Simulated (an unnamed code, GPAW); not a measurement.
# Accuracy in the optics of RbS3Br (model structure)

How far do the settings move the optical read-outs of RbS3Br (model structure)? The structure is a model built here, which may or may not match a known phase. It was built so: All Cl replaced by Br and O replaced by S in the R3m structure of RbClO3. The cell is first relaxed with the unnamed code.

Program: GPAW 26.7.0. Level of theory: DFT, PBE, plane-wave PAW (GPAW data sets), scalar-relativistic, RPA, optical limit. Results are calculated unless marked as measured.

Report form: the programs' logs are mostly left out.

**1. Set-up**

The structure is trigonal, space group R3m (No. 160). Conventional cell: a = 7.515 Å, b = 7.515 Å, c = 10.083 Å, α = 90.00°, β = 90.00°, γ = 120.00°. Rb has 9 S at 3.79 to 3.84 Å nearest. Nearest to Br lie 3 S at 1.82 Å. S has 1 Br at 1.82 Å and 3 Rb at 3.79 to 3.84 Å nearest. All Cl replaced by Br and O replaced by S in the R3m structure of RbClO3. Farther neighbours and most contacts between anions are not listed.

**2. Relaxation**

Spectra hang on bond lengths, so the cell is first brought to its minimum.

This step: DFT, PBE, plane-wave PAW, default files, scalar-relativistic, relaxation (unnamed code).

The input, input.yaml:

```yaml
crystal:
  lattice:
    - [3.7577096194, 2.1695146603, 3.36088429]
    - [-3.7577096194, 2.1695146603, 3.36088429]
    - [0.0, -4.3390293206, 3.36088429]
  atoms:
    - { symbol: Rb, position: [0.0, 0.0, 0.0] }
    - { symbol: Br, position: [0.4668, 0.4668, 0.4668] }
    - { symbol: S, position: [0.1389, 0.5277, 0.5277] }
    - { symbol: S, position: [0.5277, 0.5277, 0.1389] }
    - { symbol: S, position: [0.5277, 0.1389, 0.5277] }
kpoints:
  mp_grid: { grid: [4, 4, 4] }
scf:
  occupations: { method: fermi_dirac, width: 0.05 }
hamiltonian:
  xc: pbe
output:
  forces: true
  stress: true
relax:
  f_tol: 0.02
  max_steps: 50
  cell: {}
```

Command:

```
> dft run input.yaml --threads 1 --pin off --max-ram 4096MiB --backend cpu --events-out ev --progress --plain --runs-dir out
```

Elapsed: 86 s, on 1 thread of Arm Neoverse V2, shared host; peak memory 0.35 GiB.

Step by step (22 of 25):

```tsv
step	energy less that of the first step (eV)	largest force component (eV/Å)	pressure (GPa)	volume (Å³)
1	0.0000	13.0441	22.22	164.40
2	-4.8664	2.1837	3.80	168.93
3	-5.1916	1.6585	1.61	171.96
4	-5.3410	0.8487	0.56	170.19
6	-5.5360	0.3241	1.16	148.71
7	-5.5901	0.2746	1.12	149.40
8	-5.6573	0.3804	0.63	154.90
9	-5.9296	1.5821	2.33	154.17
10	-6.7002	1.6524	5.12	152.43
11	-7.1067	1.9914	7.24	161.13
12	-7.6964	0.9233	0.54	181.97
14	-7.9184	0.1847	-0.05	192.17
15	-7.9868	0.1554	-0.11	189.82
16	-8.0418	0.1345	-0.15	189.16
17	-8.1015	0.1615	-0.33	186.53
18	-8.1604	0.1138	-0.28	182.70
19	-8.1079	0.5964	0.54	176.58
20	-8.1754	0.0589	-0.04	178.47
22	-8.1893	0.0317	0.13	174.34
23	-8.1899	0.0132	0.05	175.26
24	-8.1900	0.0010	0.00	175.78
25*	-8.1904	0.0014	0.00	175.78
```

Relaxation steps marked * repeat the geometry before them on a plane-wave basis chosen anew for their cell, so energy and pressure can jump there. Other such steps can lie between the rows shown. Relaxation step 19 was tried and not accepted.

The run keeps the 6 symmetry operations that it works with, so distortions that break them were not tested.

```tsv
conventional cell, symmetrised	before	after	change
a (Å)	7.515	7.574	+0.8 %
b (Å)	7.515	7.574	+0.8 %
c (Å)	10.083	10.613	+5.3 %
volume (Å³/atom)	32.88	35.16	+6.9 %
```

The atoms that moved most (Å, as changes of fractional coordinates times the final cell):

```tsv
atom	dx	dy	dz	length
S3	-1.251	-0.722	0.170	1.454
S5	1.251	-0.722	0.170	1.454
S4	0.000	1.444	0.170	1.454
Br2	0.000	0.000	-1.058	1.058
Rb1	0.000	0.000	0.547	0.547
```

Final coordinates:

```
Rb Br S
1.0
     3.78722    2.18655    3.53780
    -3.78722    2.18655    3.53780
     0.00000   -4.37310    3.53780
Rb Br S
1 1 3
Direct
  0.05152 0.05152 0.05152
  0.36711 0.36711 0.36711
  0.93483 0.65382 0.65382
  0.65382 0.65382 0.93483
  0.65382 0.93483 0.65382
```

The relaxation ends with a largest force component of 0.0014 eV/Å and a pressure of 0.00 GPa.

**3. Ground state**

First the ground state: is it a metal or has it a gap?

This step: DFT, PBE, plane-wave PAW (GPAW data sets), scalar-relativistic, ground state (GPAW 26.7.0).

The input, gs.py:

```python
from ase import Atoms
from ase.dft.bandgap import bandgap
from gpaw import GPAW, PW, FermiDirac

atoms = Atoms(['Rb', 'Br', 'S', 'S', 'S'],
              cell=[[3.787218155292, 2.186551421421, 3.537795327110],
                    [-3.787218155292, 2.186551421421, 3.537795327110],
                    [0.000000000000, -4.373102842892, 3.537795327079]],
              scaled_positions=[[0.051516545600, 0.051516545600, 0.051516545600],
                                [0.367106086600, 0.367106086600, 0.367106086600],
                                [0.934831686500, 0.653822840600, 0.653822840600],
                                [0.653822840600, 0.653822840600, 0.934831686500],
                                [0.653822840600, 0.934831686500, 0.653822840600]],
              pbc=[True, True, True])
atoms.calc = GPAW(mode=PW(450), xc='PBE', kpts={'size': (4, 4, 4), 'gamma': True},
                  occupations=FermiDirac(0.05), maxiter=150, txt='gs.txt')
print('energy (eV)', atoms.get_potential_energy())
print('Fermi level (eV)', atoms.calc.get_fermi_level())
print('valence electrons', atoms.calc.get_number_of_electrons())
print('gap (eV)', bandgap(atoms.calc, output=None)[0])
print('direct gap (eV)', bandgap(atoms.calc, direct=True, output=None)[0])
atoms.calc.write('gs.gpw')
```

Command:

```
> OMP_NUM_THREADS=1 python gs.py
```

Read-outs, printed or worked out from the files:

```
energy                 : -16.31 eV
Fermi energy           : 1.812 eV
gap on the k-mesh      : 1.545 eV
direct gap on the mesh : 1.638 eV
electrons              : 34
```

There is a gap, 1.54 eV on this mesh (points off the mesh can give less), so no carriers' term is needed.

**4. Bands for the response**

The response needs many more empty bands than the density does.

This step: DFT, PBE, plane-wave PAW (GPAW data sets), scalar-relativistic, bands at fixed density (GPAW 26.7.0).

The input, nscf.py:

```python
from ase.dft.bandgap import bandgap
from gpaw import GPAW, FermiDirac

calc = GPAW('gs.gpw').fixed_density(kpts={'size': (6, 6, 6), 'gamma': True}, nbands=79, convergence={'bands': 73},
                                    occupations=FermiDirac(0.001), txt='nscf.txt')
print('gap (eV)', bandgap(calc, output=None)[0])
print('direct gap (eV)', bandgap(calc, direct=True, output=None)[0])
print('top band over the Fermi level (eV)', min(calc.get_eigenvalues(kpt=k)[72] for k in range(len(calc.get_ibz_k_points()))) - calc.get_fermi_level())
calc.write('full.gpw', mode='all')
```

Command:

```
> OMP_NUM_THREADS=1 python nscf.py
```

**5. Dielectric function, RPA**

Local fields let the induced charge screen the field inside the cell, which as a rule lowers ε, most along directions where the density is uneven.

This step: DFT, PBE, plane-wave PAW (GPAW data sets), scalar-relativistic, RPA, optical limit (GPAW 26.7.0).

The input, df.py:

```python
from gpaw.response.df import DielectricFunction

df = DielectricFunction('full.gpw', frequencies={'type': 'nonlinear', 'domega0': 0.03, 'omega2': 8},
                        ecut=50,
                        eta=0.1,
                        nbands=73,
                        txt='df.txt')
for direction in ['x', 'z']:
    df.get_dielectric_function(xc='RPA', direction=direction, filename=f'df_{direction}.csv')
```

Command:

```
> OMP_NUM_THREADS=1 python df.py
```

Read-outs, printed or worked out from the files:

```
electronic dielectric constant ε∞, mean over x, y and z (by symmetry where fewer were run) : 3.629
main peak of Im epsilon, first axis                                                        : 3.792 eV
centre of weight of the strongest loss peak in the window                                  : 4.573 eV
```

The Im ε has structure finer than the step of the table below, so its rows give means over 0.5 eV, whole bins alone (the curve runs from 0 to 19.9 eV). Peaks (eV: height): E ∥ x 3.81: 7.24, 7.50: 2.27, 9.75: 2.49; E ∥ z 3.59: 0.720, 7.15: 3.34, 9.42: 1.78, 10.81: 1.78, 16.34: 1.40.

Values under the direct gap are tails of Lorentzian lines. Im ε against photon energy; means over each step:

```tsv
photon energy (eV)	E ∥ x	E ∥ z
0.5	0.0244	0.00368
1.0	0.0626	0.00913
1.5	0.228	0.0395
2.0	0.915	0.102
2.5	2.25	0.147
3.0	3.52	0.351
3.5	6.51	0.642
4.0	4.68	0.305
4.5	0.743	0.200
5.0	0.277	0.257
5.5	0.496	0.337
6.0	0.971	0.720
6.5	1.87	1.57
7.0	2.01	2.81
7.5	1.89	2.33
8.0	1.48	1.82
8.5	1.38	1.39
9.0	2.02	1.48
9.5	2.27	1.61
10.0	2.02	1.22
10.5	1.77	1.49
11.0	1.89	1.66
11.5	1.73	1.35
12.0	1.71	1.27
12.5	1.59	1.16
13.0	1.55	0.939
13.5	1.32	0.923
14.0	1.32	0.867
14.5	1.12	0.977
15.0	0.911	1.04
15.5	0.798	1.21
16.0	0.714	1.32
16.5	0.673	1.30
17.0	0.695	1.22
17.5	0.690	1.05
18.0	0.767	1.00
18.5	0.707	0.978
19.0	0.689	0.903
19.5	0.622	0.790
```

**6. Bootstrap kernel with scissors of 0.5 eV**

A long-range kernel whose strength is iterated with ε.

This step: DFT, PBE, plane-wave PAW (GPAW data sets), scalar-relativistic, linear-response TDDFT with the bootstrap kernel, optical limit (GPAW 26.7.0).

The input, df.py:

```python
from gpaw.response.df import DielectricFunction

df = DielectricFunction('full.gpw', frequencies={'type': 'nonlinear', 'domega0': 0.03, 'omega2': 8},
                        ecut=50,
                        eta=0.1,
                        nbands=73,
                        eshift=0.5,
                        txt='df.txt')
for direction in ['x']:
    df.get_dielectric_function(xc='Bootstrap', direction=direction, filename=f'df_{direction}.csv')
```

Command:

```
> OMP_NUM_THREADS=1 python df.py
```

Read-outs, printed or worked out from the files:

| Item | Value |
| --- | --- |
| electronic dielectric constant ε∞ along x | 4.496 |
| main peak of Im epsilon, first axis | 3.810 eV |
| centre of weight of the strongest loss peak in the window | 5.066 eV |

The runs together. Im ε against photon energy; read off at these points:

```tsv
photon energy (eV)	base run	bootstrap kernel with scissors of 0.5 eV
0.00	0	0
0.50	0.0239	0.0212
1.00	0.0604	0.0496
1.50	0.178	0.102
2.00	1.05	0.298
2.50	2.39	1.79
3.00	3.50	4.03
3.50	6.52	5.69
3.81	7.23	9.00
4.00	4.41	7.24
4.50	0.564	3.01
5.00	0.258	0.493
5.50	0.506	0.271
6.00	0.888	0.591
6.50	1.87	1.13
7.00	1.99	2.30
7.50	2.25	2.21
8.00	1.52	2.33
8.50	1.30	1.67
9.00	2.11	1.50
9.50	2.35	2.36
9.75	2.49	2.11
10.00	1.96	2.60
10.10	1.76	2.66
10.50	1.82	1.94
11.00	1.88	1.89
11.50	1.70	1.91
12.00	1.79	1.67
12.50	1.56	1.78
13.00	1.55	1.55
13.50	1.27	1.47
14.00	1.32	1.23
14.50	1.10	1.25
15.00	0.908	1.03
15.50	0.806	0.837
16.00	0.702	0.762
16.50	0.674	0.668
17.00	0.707	0.653
17.50	0.676	0.696
18.00	0.805	0.665
18.50	0.699	0.792
19.00	0.708	0.683
19.50	0.613	0.678
```

ε∞ along x goes from 4.22 to 4.50, the main peak goes from 3.79 to 3.81 eV and the centre of weight of the strongest loss peak goes from 4.57 to 5.07 eV. Kernel and scissors change together here, so their effects are mixed.

**7. Fewer bands**

The geometry of step 5 again, with the band count changed.

How many empty bands does the window need?

This step: DFT, PBE, plane-wave PAW (GPAW data sets), scalar-relativistic, RPA, optical limit (GPAW 26.7.0).

The input, df.py:

```python
from gpaw.response.df import DielectricFunction

df = DielectricFunction('full.gpw', frequencies={'type': 'nonlinear', 'domega0': 0.03, 'omega2': 8},
                        ecut=50,
                        eta=0.1,
                        nbands=35,
                        txt='df.txt')
for direction in ['x']:
    df.get_dielectric_function(xc='RPA', direction=direction, filename=f'df_{direction}.csv')
```

Command:

```
> OMP_NUM_THREADS=1 python df.py
```

Numbers from this step:

```
electronic dielectric constant ε∞ along x                 : 4.110
main peak of Im epsilon, first axis                       : 3.813 eV
centre of weight of the strongest loss peak in the window : 4.625 eV
```

The runs together. The Im ε by photon energy; read off at these points:

```tsv
photon energy (eV)	base run	fewer bands
0.00	0	0
0.50	0.0239	0.0238
1.00	0.0604	0.0601
1.50	0.178	0.177
2.00	1.05	1.04
2.50	2.39	2.36
3.00	3.50	3.52
3.50	6.52	6.39
3.81	7.23	7.39
4.00	4.41	4.75
4.50	0.564	0.603
5.00	0.258	0.263
5.50	0.506	0.499
6.00	0.888	0.861
6.50	1.87	1.83
6.87	2.12	2.10
7.00	1.99	2.00
7.50	2.25	-
8.00	1.52	-
8.50	1.30	-
9.00	2.11	-
9.50	2.35	-
9.75	2.49	-
10.00	1.96	-
10.50	1.82	-
11.00	1.88	-
11.50	1.70	-
12.00	1.79	-
12.50	1.56	-
13.00	1.55	-
13.50	1.27	-
14.00	1.32	-
14.50	1.10	-
15.00	0.908	-
15.50	0.806	-
16.00	0.702	-
16.50	0.674	-
17.00	0.707	-
17.50	0.676	-
18.00	0.805	-
18.50	0.699	-
19.00	0.708	-
19.50	0.613	-
```

ε∞ along x goes from 4.22 to 4.11, the main peak goes from 3.79 to 3.81 eV and the centre of weight of the strongest loss peak goes from 4.57 to 4.63 eV.

**8. Broadening, 0.5 eV**

The broadening is typed; it stands in for lifetimes and for the finite mesh, and it sets peak heights.

Edit df.py of step 7 so:

```diff
@@ -4,4 +4,4 @@
                         ecut=50,
-                        eta=0.1,
-                        nbands=35,
+                        eta=0.5,
+                        nbands=73,
                         txt='df.txt')
```

Command:

```
> OMP_NUM_THREADS=1 python df.py
```

Numbers from this step:

* electronic dielectric constant ε∞ along x: 4.163
* main peak of Im epsilon, first axis: 3.580 eV

The runs together. Table of Im ε by photon energy; read off at these points:

```tsv
photon energy (eV)	base run	broadening, 0.5 eV
0.00	0	0
0.50	0.0239	0.112
1.00	0.0604	0.269
1.50	0.178	0.577
2.00	1.05	1.18
2.50	2.39	2.05
3.00	3.50	3.10
3.50	6.52	4.08
3.59	6.50	4.11
3.81	7.23	3.86
4.00	4.41	3.29
4.50	0.564	1.63
5.00	0.258	0.967
5.50	0.506	0.923
6.00	0.888	1.19
6.50	1.87	1.58
7.00	1.99	1.74
7.50	2.25	1.70
8.00	1.52	1.56
8.50	1.30	1.58
9.00	2.11	1.81
9.50	2.35	1.95
9.62	2.48	1.96
9.75	2.49	1.95
10.00	1.96	1.87
10.50	1.82	1.76
11.00	1.88	1.74
11.50	1.70	1.67
12.00	1.79	1.60
12.50	1.56	1.53
13.00	1.55	1.44
13.50	1.27	1.32
14.00	1.32	1.23
14.50	1.10	1.09
15.00	0.908	0.950
15.50	0.806	0.843
16.00	0.702	0.768
16.50	0.674	0.725
17.00	0.707	0.714
17.50	0.676	0.711
18.00	0.805	0.720
18.50	0.699	0.698
19.00	0.708	0.667
19.50	0.613	0.631
```

ε∞ along x goes from 4.22 to 4.16 and the main peak goes from 3.79 to 3.58 eV.

**9. ALDA kernel**

The adiabatic LDA kernel adds short-range exchange and correlation to the response; in crystals it binds no excitons.

This step: DFT, PBE, plane-wave PAW (GPAW data sets), scalar-relativistic, linear-response TDDFT with the ALDA kernel, optical limit (GPAW 26.7.0).

The input, df.py:

```python
from gpaw.response.df import DielectricFunction

df = DielectricFunction('full.gpw', frequencies={'type': 'nonlinear', 'domega0': 0.03, 'omega2': 8},
                        ecut=50,
                        eta=0.1,
                        nbands=73,
                        txt='df.txt')
for direction in ['x']:
    df.get_dielectric_function(xc='ALDA', direction=direction, filename=f'df_{direction}.csv')
```

Command:

```
> OMP_NUM_THREADS=1 python df.py
```

This step gave:

```
electronic dielectric constant ε∞ along x : 4.499
main peak of Im epsilon, first axis       : 3.406 eV
```

The runs together. The Im ε by photon energy; read off at these points:

```tsv
photon energy (eV)	base run	ALDA kernel
0.00	0	0
0.50	0.0239	0.0263
1.00	0.0604	0.0662
1.50	0.178	0.193
2.00	1.05	1.11
2.50	2.39	2.57
3.00	3.50	3.62
3.43	6.80	8.01
3.50	6.52	7.62
3.81	7.23	7.17
4.00	4.41	3.48
4.50	0.564	0.497
5.00	0.258	0.285
5.50	0.506	0.686
6.00	0.888	1.45
6.50	1.87	2.36
7.00	1.99	2.42
7.50	2.25	1.66
8.00	1.52	1.75
8.50	1.30	1.81
9.00	2.11	1.97
9.50	2.35	2.79
9.75	2.49	2.77
10.00	1.96	2.07
10.50	1.82	2.15
11.00	1.88	2.10
11.50	1.70	1.71
12.00	1.79	1.88
12.50	1.56	1.63
13.00	1.55	1.55
13.50	1.27	1.47
14.00	1.32	1.30
14.50	1.10	1.12
15.00	0.908	0.846
15.50	0.806	0.807
16.00	0.702	0.701
16.50	0.674	0.721
17.00	0.707	0.783
17.50	0.676	0.756
18.00	0.805	0.886
18.50	0.699	0.766
19.00	0.708	0.686
19.50	0.613	0.639
```

ε∞ along x goes from 4.22 to 4.50 and the main peak goes from 3.79 to 3.41 eV.

**10. Runs side by side**

The runs compared:

```tsv
no.	run	electronic dielectric constant ε∞ along x	main peak of Im epsilon, first axis (eV)
1	dielectric function, RPA	4.215	3.792
2	bootstrap kernel with scissors of 0.5 eV	4.496	3.810
3	fewer bands	4.110	3.813
4	broadening, 0.5 eV	4.163	3.580
5	ALDA kernel	4.499	3.406
```

**11. Results**

| Quantity | Value |
| --- | --- |
| electronic dielectric constant ε∞, mean over x, y and z (by symmetry where fewer were run) (RPA) | 3.63 |
| main peak of Im epsilon, first axis | 3.79 eV |
| centre of weight of the strongest loss peak in the window, first axis | 4.57 eV |

**Reading.** ε∞ moves most in “ALDA kernel, E ∥ x” (+7 %), “bootstrap kernel with scissors of 0.5 eV, E ∥ x” (+7 %) and “fewer bands, E ∥ x” (-3 %). On the mesh the gap is 1.54 eV and the least direct gap 1.64 eV, so on this mesh the band edges lie at different points. Across the runs of step 10 the electronic dielectric constant ε∞ along x runs from 4.11 (fewer bands) to 4.50 (ALDA kernel). In the base spectrum excitons and phonon-assisted transitions are missing; PBE gaps are as a rule too small, which pulls the onset down and ε∞ up. Long-range and bootstrap kernels model the attraction of electron and hole only roughly. The sum runs over mesh points, so small or evenly spaced maxima can still be ripples of the mesh. Besides steps told in other documents, this task had 1 run with a known fault of program or setting; those not told in a step above aren't shown.

[Machine, clock and banner lines and Python warnings are left out of the logs.]

[Logs are printed without paths, hosts, clocks, repeated set-up lines and the standing remarks that a program may print on its own settings, such as how far it seeks lower states.]

[Hosts, paths, dates, database ids (printed as entryN), source tags and the programs' standing remarks are cut or masked in the printed files.]
